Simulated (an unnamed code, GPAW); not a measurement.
# Optical response of ZnH2S2 (model structure)

Aim: the dielectric function of ZnH2S2 (model structure), and the optical constants that follow from it. The structure is a model built here, which may or may not match a known phase. It was built so: All Cd replaced by Zn and O replaced by S in the P-3m1 structure of CdH2O2. The cell is first relaxed with the unnamed code.

Calculated with GPAW 26.7.0; DFT, PBE, plane-wave PAW (GPAW data sets), scalar-relativistic, RPA, optical limit.

### Step 1. Starting point

Symmetry: P-3m1, No. 164, trigonal system. The conventional cell has a = 4.040 Å, b = 4.040 Å, c = 5.335 Å, α = 90.00°, β = 90.00°, γ = 120.00°. Nearest to Zn lie 6 S at 2.66 Å. Nearest to S lie 1 H at 1.11 Å and 3 Zn at 2.66 Å. Nearest to H lie 1 S at 1.11 Å. All Cd replaced by Zn and O replaced by S in the P-3m1 structure of CdH2O2. Farther neighbours and most contacts between anions are not listed.

### Step 2. Relaxation

Spectra hang on bond lengths, so the cell is first brought to its minimum.

This step: DFT, PBE, plane-wave PAW, default files, scalar-relativistic, relaxation (unnamed code).

Input file input.yaml:

```yaml
crystal:
  lattice:
    - [4.03973457, 0.0, 0.0]
    - [-2.01986729, 3.49851276, 0.0]
    - [0.0, 0.0, 5.3353052]
  atoms:
    - { symbol: Zn, position: [0.0, 0.0, 0.0] }
    - { symbol: S, position: [0.33333333, 0.66666667, 0.240628] }
    - { symbol: S, position: [0.66666667, 0.33333333, 0.759372] }
    - { symbol: H, position: [0.33333333, 0.66666667, 0.44903928] }
    - { symbol: H, position: [0.66666667, 0.33333333, 0.55096072] }
kpoints:
  mp_grid: { grid: [6, 6, 4] }
scf:
  occupations: { method: fermi_dirac, width: 0.05 }
hamiltonian:
  xc: pbe
output:
  forces: true
  stress: true
relax:
  f_tol: 0.02
  max_steps: 50
  cell: {}
```

On the command line:

```console
> dft run input.yaml --threads 1 --pin off --max-ram 4096MiB --backend cpu --events-out ev --progress --plain --runs-dir out
```

Numbers of over 12 decimals in the logs are rounded to 6 here.

The log of the run:

```text
Engine: dft, x86_64-unknown-linux-gnu
Pseudopotentials: kind: paw
Pseudopotential: Zn, paw, valence charge 12, recommended cutoff 420 eV (normal), Zn.paw
Pseudopotential: S, paw, valence charge 6, recommended cutoff 420 eV (normal), S.paw
Pseudopotential: H, paw, valence charge 1, recommended cutoff 420 eV (normal), H.paw
Functional definition: PBE
  parameter kappa = 0.804
  parameter beta = 0.066725
  exchange = pbe_x(kappa = kappa, mu = beta*pi^2/3)
  correlation = pbe_c(beta = beta)
Crystal: 5 atoms, lattice volume = 75.404 Å³
Basis set: ecut = 420 eV, 1457 PW (Γ), exchange–correlation on 60×60×72 points (8 copies of the dense FFT grid, shifted against one another)
Bands: 18, of which v1, the nominal top of the filled ones, is band 13 counted from 1 (12 counted from 0)
Symmetry: 12 space group operations
Space group: P-3m1 (ITA 164), of the structure as read, at distance tolerance 4.2e-5 Å
k-points: 24 of 144
Non-local potential: Zn, projectors of the file, l = 0: 2, l = 1: 2, l = 2: 3, l = 3: 1
Non-local potential: S, projectors of the file, l = 0: 2, l = 1: 2, l = 2: 2
Non-local potential: H, projectors of the file, l = 0: 2, l = 1: 1
PAW form: soft (Blöchl's): semilocal exchange-correlation on the pseudo side does not see the compensation charge
PAW one-centre angular grid: Zn, 590 points (default); XC on 64 Gauss nodes
PAW one-centre angular grid: S, 110 points (default); XC on 64 Gauss nodes
PAW one-centre angular grid: H, 110 points (default); XC on 64 Gauss nodes
Initial density: superposition of atomic densities (neutral atoms: chi_scale 0, normalization atom), corrected by the library's trained network
Initial wavefunctions: pseudopotential atomic-orbital guess
Functional: x = pbe(κ = 0.804, μ = 0.219515), c = pbe(β = 0.066725)
SCF iter   1: F=—  HF=-5153.680598 eV  |F-HF|=—  |Δ(HF+E_count)|=         —  Δρ=2.71e-3  dr2=3.92e-3  ethr=1.77e-3  ⟨swp⟩=5.8  Hψ=2437  notcnv=0
preconditioner: auto → Resta (q_TF=auto, 2.285 Å⁻¹)  ε∞=4.6  [insulator: Δε(μ)=2.131 eV  Ē_g=11.482 eV  σ=0.050 eV  W_gap=1.00  n_scr=20 (ndim 8)  ℏωp=21.8 eV  f_vac=0.026  D(μ)=0.00/eV (n_scr^D=0)  ε∞_Penn≈4.6]
SCF iter   2: F=—  HF=-5153.675437 eV  |F-HF|=—  |Δ(HF+E_count)|=   5.16e-3  Δρ=1.11e-3  dr2=5.47e-4  ethr=1.51e-5  ⟨swp⟩=2.2  Hψ=952  notcnv=0  defer=3
SCF iter   3: F=—  HF=-5153.674827 eV  |F-HF|=—  |Δ(HF+E_count)|=   6.10e-4  Δρ=6.18e-4  dr2=2.10e-4  ethr=2.10e-6  ⟨swp⟩=2.0  Hψ=677  notcnv=0  defer=3
SCF iter   4: F=—  HF=-5153.674893 eV  |F-HF|=—  |Δ(HF+E_count)|=   6.64e-5  Δρ=1.68e-4  dr2=1.93e-5  ethr=8.08e-7  ⟨swp⟩=2.2  Hψ=621  notcnv=0  defer=4
SCF iter   5: F=—  HF=-5153.674875 eV  |F-HF|=—  |Δ(HF+E_count)|=   1.82e-5  Δρ=5.75e-5  dr2=2.47e-6  ethr=7.44e-8  ⟨swp⟩=2.0  Hψ=650  notcnv=0  defer=4
SCF iter   6: F=—  HF=-5153.674881 eV  |F-HF|=—  |Δ(HF+E_count)|=   5.88e-6  Δρ=1.19e-5  dr2=1.36e-7  ethr=9.51e-9  ⟨swp⟩=2.1  Hψ=710  notcnv=0  defer=4
SCF iter   7: F=-5153.674881 eV  HF=-5153.674881 eV  |F-HF|=3.24e-8  |Δ(HF+E_count)|=   2.49e-7  Δρ=4.79e-6  dr2=1.88e-8  ethr=3.85e-10  ⟨swp⟩=4.8  Hψ=1468  notcnv=0
SCF 1 converged in 7 iterations: F = -5153.674881 eV  dr2 = 1.88e-8
  greatest PAW one-centre occupation: 0.989 electrons in one spin orbital (limit 2), on the Zn atom at site 0 (counted from 0), in its partial waves of l = 2
relax step   1: F+E_penalty+E_count = -5153.67488084 eV  Δ(F+E_penalty+E_count) = +0.000e0 eV  max|allowed force component| = 1.243e1 eV/Å  Δτ_max = 0.0000 Å  P = +14.871 GPa  Ω = 75.404 Å³  (7 SCF iters, dr2 threshold 1.00e-7 eV, accepted)
Crystal: 5 atoms, lattice volume = 74.844 Å³
Initial density: handed on by an earlier stage of this run
Initial wavefunctions: those handed on with the density
iter 1 solved again at ethr=1.15e-3 eV; its pass at ethr=3.10e-3 eV (dr2=2.98e-1 eV) is discarded
SCF iter   1: F=—  HF=-5155.638717 eV  |F-HF|=—  |Δ(HF+E_count)|=         —  Δρ=2.74e-2  dr2=2.99e-1  ethr=1.15e-3  ⟨swp⟩=1.0  Hψ=3031  notcnv=0
preconditioner: auto → Resta (q_TF=auto, 2.287 Å⁻¹)  ε∞=4.6  [insulator: Δε(μ)=2.154 eV  Ē_g=11.491 eV  σ=0.050 eV  W_gap=1.00  n_scr=20 (ndim 8)  ℏωp=21.9 eV  f_vac=0.048  D(μ)=0.00/eV (n_scr^D=0)  ε∞_Penn≈4.6]
SCF iter   2: F=—  HF=-5155.590077 eV  |F-HF|=—  |Δ(HF+E_count)|=   4.86e-2  Δρ=1.30e-2  dr2=5.69e-2  ethr=1.15e-3  ⟨swp⟩=2.0  Hψ=582  notcnv=0
SCF iter   3: F=—  HF=-5155.584983 eV  |F-HF|=—  |Δ(HF+E_count)|=   5.09e-3  Δρ=1.70e-3  dr2=1.51e-3  ethr=2.19e-4  ⟨swp⟩=2.1  Hψ=676  notcnv=0
SCF iter   4: F=—  HF=-5155.585497 eV  |F-HF|=—  |Δ(HF+E_count)|=   5.14e-4  Δρ=8.08e-4  dr2=2.69e-4  ethr=5.79e-6  ⟨swp⟩=2.0  Hψ=764  notcnv=0
SCF iter   5: F=—  HF=-5155.585207 eV  |F-HF|=—  |Δ(HF+E_count)|=   2.90e-4  Δρ=2.93e-4  dr2=4.97e-5  ethr=1.04e-6  ⟨swp⟩=2.0  Hψ=695  notcnv=0
SCF iter   6: F=—  HF=-5155.585206 eV  |F-HF|=—  |Δ(HF+E_count)|=   7.99e-7  Δρ=9.23e-5  dr2=8.90e-6  ethr=1.91e-7  ⟨swp⟩=2.0  Hψ=680  notcnv=0
SCF iter   7: F=—  HF=-5155.585216 eV  |F-HF|=—  |Δ(HF+E_count)|=   1.03e-5  Δρ=2.01e-5  dr2=6.05e-7  ethr=3.42e-8  ⟨swp⟩=2.0  Hψ=706  notcnv=0
SCF iter   8: F=-5155.585217 eV  HF=-5155.585217 eV  |F-HF|=4.05e-8  |Δ(HF+E_count)|=   8.71e-7  Δρ=4.12e-6  dr2=2.10e-8  ethr=1.92e-9  ⟨swp⟩=4.7  Hψ=1485  notcnv=0
SCF 2 converged in 8 iterations: F = -5155.585217 eV  dr2 = 2.10e-8
relax step   2: F+E_penalty+E_count = -5155.58521728 eV  Δ(F+E_penalty+E_count) = -1.910e0 eV  max|allowed force component| = 4.109e0 eV/Å  Δτ_max = 0.1943 Å  P = +8.252 GPa  Ω = 74.844 Å³  energy of the carried Pulay correction = +4.296e-4 eV  (8 SCF iters, dr2 threshold 5.00e-7 eV, accepted)
Crystal: 5 atoms, lattice volume = 75.360 Å³
Basis set: ecut = 420 eV, 1483 PW (Γ), exchange–correlation on 60×60×72 points (8 copies of the dense FFT grid, shifted against one another)
iter 1 solved again at ethr=2.41e-4 eV; its pass at ethr=3.10e-3 eV (dr2=6.27e-2 eV) is discarded
SCF iter   1: F=—  HF=-5156.104111 eV  |F-HF|=—  |Δ(HF+E_count)|=         —  Δρ=1.11e-2  dr2=6.35e-2  ethr=2.41e-4  ⟨swp⟩=1.0  Hψ=3097  notcnv=0
preconditioner: auto → Resta (q_TF=auto, 2.285 Å⁻¹)  ε∞=4.8  [insulator: Δε(μ)=2.320 eV  Ē_g=11.216 eV  σ=0.050 eV  W_gap=1.00  n_scr=22 (ndim 8)  ℏωp=21.8 eV  f_vac=0.036  D(μ)=0.00/eV (n_scr^D=0)  ε∞_Penn≈4.8]
SCF iter   2: F=—  HF=-5156.088545 eV  |F-HF|=—  |Δ(HF+E_count)|=   1.56e-2  Δρ=5.74e-3  dr2=1.54e-2  ethr=2.41e-4  ⟨swp⟩=2.7  Hψ=747  notcnv=0
SCF iter   3: F=—  HF=-5156.084732 eV  |F-HF|=—  |Δ(HF+E_count)|=   3.81e-3  Δρ=9.15e-4  dr2=3.85e-4  ethr=5.94e-5  ⟨swp⟩=2.0  Hψ=850  notcnv=0
SCF iter   4: F=—  HF=-5156.084670 eV  |F-HF|=—  |Δ(HF+E_count)|=   6.16e-5  Δρ=5.92e-4  dr2=2.02e-4  ethr=1.48e-6  ⟨swp⟩=2.8  Hψ=781  notcnv=0
SCF iter   5: F=—  HF=-5156.084599 eV  |F-HF|=—  |Δ(HF+E_count)|=   7.18e-5  Δρ=1.42e-4  dr2=2.07e-5  ethr=7.76e-7  ⟨swp⟩=2.0  Hψ=707  notcnv=0
SCF iter   6: F=—  HF=-5156.084617 eV  |F-HF|=—  |Δ(HF+E_count)|=   1.81e-5  Δρ=3.98e-5  dr2=1.21e-6  ethr=7.97e-8  ⟨swp⟩=2.0  Hψ=751  notcnv=0
SCF iter   7: F=-5156.084618 eV  HF=-5156.084618 eV  |F-HF|=5.80e-8  |Δ(HF+E_count)|=   8.16e-7  Δρ=8.04e-6  dr2=4.77e-8  ethr=1.92e-9  ⟨swp⟩=5.0  Hψ=1637  notcnv=0
SCF 3 converged in 7 iterations: F = -5156.084618 eV  dr2 = 4.77e-8
relax step   3: F+E_penalty+E_count = -5156.08461757 eV  Δ(F+E_penalty+E_count) = -4.994e-1 eV  max|allowed force component| = 1.222e0 eV/Å  Δτ_max = 0.0502 Å  P = +2.645 GPa  Ω = 75.360 Å³  energy of the carried Pulay correction = +3.398e-5 eV  (7 SCF iters, dr2 threshold 5.00e-7 eV, accepted)
[... from here on, the SCF cycles and remarks between the steps are left out ...]
relax step   4: F+E_penalty+E_count = -5156.15875808 eV  Δ(F+E_penalty+E_count) = -7.414e-2 eV  max|allowed force component| = 2.113e-1 eV/Å  Δτ_max = 0.0761 Å  P = +0.962 GPa  Ω = 78.068 Å³  energy of the carried Pulay correction = -1.999e-3 eV  (7 SCF iters, dr2 threshold 5.00e-7 eV, accepted)
relax step   5: F+E_penalty+E_count = -5156.16622792 eV  Δ(F+E_penalty+E_count) = -7.470e-3 eV  max|allowed force component| = 3.460e-2 eV/Å  Δτ_max = 0.0098 Å  P = +0.022 GPa  Ω = 79.122 Å³  energy of the carried Pulay correction = -2.770e-3 eV  (6 SCF iters, dr2 threshold 5.00e-7 eV, accepted)
relax step   6: F+E_penalty+E_count = -5156.16739552 eV  Δ(F+E_penalty+E_count) = -1.168e-3 eV  max|allowed force component| = 4.730e-2 eV/Å  Δτ_max = 0.0313 Å  P = -0.066 GPa  Ω = 80.217 Å³  energy of the carried Pulay correction = -3.561e-3 eV  (7 SCF iters, dr2 threshold 7.48e-8 eV, accepted)
relax step   7: F+E_penalty+E_count = -5156.16743337 eV  Δ(F+E_penalty+E_count) = -3.786e-5 eV  max|allowed force component| = 1.609e-2 eV/Å  Δτ_max = 0.0212 Å  P = -0.044 GPa  Ω = 80.884 Å³  energy of the carried Pulay correction = -4.037e-3 eV  (6 SCF iters, dr2 threshold 1.40e-7 eV, accepted)
relax step   8: F+E_penalty+E_count = -5156.17433126 eV  Δ(F+E_penalty+E_count) = -6.898e-3 eV  max|allowed force component| = 2.060e-2 eV/Å  Δτ_max = 0.0000 Å  P = +0.014 GPa  Ω = 80.884 Å³  stress off target by 1.58e-1 GPa  SCF on the basis re-selected at this cell (its energy is not comparable with the rows above)  (8 SCF iters)
relax step   9: F+E_penalty+E_count = -5156.17500572 eV  Δ(F+E_penalty+E_count) = -6.745e-4 eV  max|allowed force component| = 7.026e-3 eV/Å  Δτ_max = 0.0192 Å  P = +0.021 GPa  Ω = 81.488 Å³  energy of the carried Pulay correction = -2.904e-4 eV  (6 SCF iters, dr2 threshold 6.26e-8 eV, accepted)
relax step  10: F+E_penalty+E_count = -5156.17508403 eV  Δ(F+E_penalty+E_count) = -7.831e-5 eV  max|allowed force component| = 1.564e-2 eV/Å  Δτ_max = 0.0303 Å  P = +0.067 GPa  Ω = 82.482 Å³  energy of the carried Pulay correction = -7.922e-4 eV  (7 SCF iters, dr2 threshold 1.36e-8 eV, accepted)
relax step  11: F+E_penalty+E_count = -5156.17498910 eV  Δ(F+E_penalty+E_count) = +9.493e-5 eV  max|allowed force component| = 1.759e-3 eV/Å  Δτ_max = 0.0047 Å  P = +0.001 GPa  Ω = 82.740 Å³  energy of the carried Pulay correction = -9.309e-4 eV  (6 SCF iters, dr2 threshold 3.66e-8 eV, accepted)
relax step  12: F+E_penalty+E_count = -5156.17493364 eV  Δ(F+E_penalty+E_count) = +5.546e-5 eV  max|allowed force component| = 4.528e-4 eV/Å  Δτ_max = 0.0031 Å  P = +0.001 GPa  Ω = 82.854 Å³  energy of the carried Pulay correction = -9.909e-4 eV  (7 SCF iters, accepted)
iter 1 solved again at ethr=2.73e-7 eV; its pass at ethr=3.10e-3 eV (dr2=7.09e-5 eV) is discarded
SCF iter   1: F=—  HF=-5156.173924 eV  |F-HF|=—  |Δ(HF+E_count)|=         —  Δρ=2.51e-4  dr2=1.63e-6  ethr=2.73e-7  ⟨swp⟩=3.2  Hψ=3504  notcnv=0
preconditioner: auto → Resta (q_TF=auto, 2.249 Å⁻¹)  ε∞=4.6  [insulator: Δε(μ)=2.231 eV  Ē_g=10.997 eV  σ=0.050 eV  W_gap=1.00  n_scr=22 (ndim 8)  ℏωp=20.8 eV  f_vac=0.088  D(μ)=0.00/eV (n_scr^D=0)  ε∞_Penn≈4.6]
SCF iter   2: F=—  HF=-5156.175426 eV  |F-HF|=—  |Δ(HF+E_count)|=   1.50e-3  Δρ=1.32e-4  dr2=9.67e-7  ethr=6.25e-9  ⟨swp⟩=2.0  Hψ=744  notcnv=0
SCF iter   3: F=—  HF=-5156.175939 eV  |F-HF|=—  |Δ(HF+E_count)|=   5.13e-4  Δρ=4.02e-5  dr2=5.97e-8  ethr=3.72e-9  ⟨swp⟩=2.0  Hψ=708  notcnv=0
SCF iter   4: F=—  HF=-5156.175995 eV  |F-HF|=—  |Δ(HF+E_count)|=   5.59e-5  Δρ=2.64e-6  dr2=3.38e-9  ethr=2.29e-10  ⟨swp⟩=2.0  Hψ=738  notcnv=0
SCF iter   5: F=—  HF=-5156.175995 eV  |F-HF|=—  |Δ(HF+E_count)|=   6.90e-9  Δρ=1.38e-6  dr2=7.69e-10  ethr=1.30e-11  ⟨swp⟩=2.1  Hψ=711  notcnv=0
SCF iter   6: F=—  HF=-5156.175995 eV  |F-HF|=—  |Δ(HF+E_count)|=   2.46e-8  Δρ=5.20e-7  dr2=1.70e-10  ethr=2.96e-12  ⟨swp⟩=2.0  Hψ=699  notcnv=0
SCF iter   7: F=-5156.175995 eV  HF=-5156.175995 eV  |F-HF|=7.28e-12  |Δ(HF+E_count)|=   7.11e-9  Δρ=8.92e-8  dr2=1.36e-11  ethr=1.00e-12  ⟨swp⟩=4.9  Hψ=1516  notcnv=0
SCF 13 converged in 7 iterations: F = -5156.175995 eV  dr2 = 1.36e-11
relax step  13: F+E_penalty+E_count = -5156.17599474 eV  Δ(F+E_penalty+E_count) = -1.061e-3 eV  max|allowed force component| = 3.559e-4 eV/Å  Δτ_max = 0.0000 Å  P = -0.002 GPa  Ω = 82.854 Å³  stress off target by 5.58e-3 GPa  SCF on the basis re-selected at this cell (its energy is not comparable with the rows above)  (7 SCF iters)
basis re-selected at this cell: Δ(F+E_penalty+E_count) = -1.061e-3 eV, ΔP = -0.002 GPa vs the last step (what re-selecting the basis moved, of the pressure what is left beyond the Pulay correction that the steps carried, after the strain that the cell walked since its last selection, with what the two solves' SCF thresholds leave and, on support functions, any second-order correction that the steps lacked; it is no m [...]
SCF converged after 7 iterations
Free energy (F): -5156.175995 eV
Harris-Foulkes:  -5156.175995 eV  (|F-HF|=7.28e-12)
Internal energy: -5156.175995 eV  (E = F + TS)
E sigma→0 (E₀):  -5156.175995 eV
Fermi energy:    4.272593 eV
--- Per-component energies (eV) ---
  E_band       = -63.322286
  E_kinetic    = 370.302352
  E_local      = -2819.620120  (includes V_loc(G=0)·N_el)
  E_nonlocal   = 677.557640
  E_hartree    = 1185.031528
  E_xc         = -347.450365
  E_vxc        = -247.485531  (∫ρ·V_xc dr)
  E_paw        = -3033.097896  (= ΣΔE_a)
  E_vpaw       = -414.137102  (= ΣTr[D̂ρ^β])
  E_aug_tail   = -0.002654  (compensation charges beyond the density's cutoff)
  E_ewald      = -1188.896480
  E_smearing   = -0.000000  (= −TS)
  E_closure    = 0.000000  (closes the sum)
  Σ components = -5156.175995   (vs F -5156.175995, Δ=0.00e0)
--- Forces (eV/Å), atoms counted from 1 ---
  atom   1  Zn     0.00000000     0.00000000     0.00000000
  atom   2  S     -0.00000000    -0.00000000    -0.00035595
  atom   3  S      0.00000000     0.00000000     0.00035595
  atom   4  H      0.00000000    -0.00000000     0.00028862
  atom   5  H      0.00000000     0.00000000    -0.00028862
  max |Σ_I F_I| component: 1.85e-17 eV/Å
--- Stress (GPa, compression-positive) ---
       -0.005576      -0.000000       0.000000
       -0.000000      -0.005576      -0.000000
        0.000000      -0.000000       0.005353
  P = ⅓ Tr σ = -0.0019 GPa (-0.019 kbar)
--- Relaxed structure (11 steps of the walk, 11 accepted, 2 SCFs on fresh bases) ---
  F+E_penalty+E_count = -5156.17599474 eV   max|allowed force component| = 3.559e-4 eV/Å   (the final SCF, on the basis selected at the relaxed cell)
  cell:  # Å, volume = 82.8544 Å³
    - [3.902715, 2.7888386898106855e-9, -1.856558784005122e-17]
    - [-1.951358, 3.379850, 3.713117563414495e-17]
    - [-2.4519699445834225e-17, 4.246936508633111e-17, 6.281328]
  atoms:
    - { symbol: Zn, position: [0, 0, 5.202247027148311e-19] }
    - { symbol: S, position: [0.333333, 0.666667, 0.190923] }
    - { symbol: S, position: [0.666667, 0.333333, 0.809077] }
    - { symbol: H, position: [0.333333, 0.666667, 0.406914] }
    - { symbol: H, position: [0.666667, 0.333333, 0.593086] }
```

Run time: 40 s. Hardware: 1 thread of Intel Xeon Platinum 8488C (Sapphire Rapids), shared host; peak memory 0.42 GiB.

The steps of the relaxation:

| step | energy less that of the first step (eV) | largest force component (eV/Å) | pressure (GPa) | volume (Å³) |
| --- | --- | --- | --- | --- |
| 1 | 0.0000 | 12.4262 | 14.87 | 75.40 |
| 2 | -1.9103 | 4.1088 | 8.25 | 74.84 |
| 3 | -2.4097 | 1.2220 | 2.65 | 75.36 |
| 4 | -2.4839 | 0.2113 | 0.96 | 78.07 |
| 5 | -2.4913 | 0.0346 | 0.02 | 79.12 |
| 6 | -2.4925 | 0.0473 | -0.07 | 80.22 |
| 7 | -2.4926 | 0.0161 | -0.04 | 80.88 |
| 8* | -2.4995 | 0.0206 | 0.01 | 80.88 |
| 9 | -2.5001 | 0.0070 | 0.02 | 81.49 |
| 10 | -2.5002 | 0.0156 | 0.07 | 82.48 |
| 11 | -2.5001 | 0.0018 | 0.00 | 82.74 |
| 12 | -2.5001 | 0.0005 | 0.00 | 82.85 |
| 13* | -2.5011 | 0.0004 | 0.00 | 82.85 |

Relaxation steps marked * repeat the geometry before them on a plane-wave basis chosen anew for their cell, so energy and pressure can jump there.

Forces are held to the 12 operations that the run works with; a distortion that breaks them can't arise in this run.

| cell as run | before | after | change |
| --- | --- | --- | --- |
| a (Å) | 4.040 | 3.903 | -3.4 % |
| b (Å) | 4.040 | 3.903 | -3.4 % |
| c (Å) | 5.335 | 6.281 | +17.7 % |
| volume (Å³/atom) | 15.08 | 16.57 | +9.9 % |

The atoms that moved most (Å, as changes of fractional coordinates times the final cell):

| atom | dx | dy | dz | length |
| --- | --- | --- | --- | --- |
| S3 | 0.000 | 0.000 | 0.312 | 0.312 |
| S2 | 0.000 | 0.000 | -0.312 | 0.312 |
| H4 | 0.000 | 0.000 | -0.265 | 0.265 |
| H5 | 0.000 | 0.000 | 0.265 | 0.265 |

The relaxed structure:

```xyz
5
Lattice="3.9027 0.0000 0.0000 -1.9514 3.3799 0.0000 0.0000 0.0000 6.2813" Properties=species:S:1:pos:R:3 pbc="T T T"
Zn    0.0000    0.0000    0.0000
S     0.0000    2.2532    1.1993
S     1.9514    1.1266    5.0821
H     0.0000    2.2532    2.5560
H     1.9514    1.1266    3.7254
```

The relaxation ends with a largest force component of 3.6e-4 eV/Å and a pressure of 0.00 GPa.

(Continued in part 2 of 3.)

[Machine, clock and banner lines and Python warnings are left out of the logs.]

[Logs are printed without paths, hosts, clocks, repeated set-up lines and the standing remarks that a program may print on its own settings, such as how far it seeks lower states.]

[Hosts, paths, dates, database ids (printed as entryN), source tags and the programs' standing remarks are cut or masked in the printed files.]
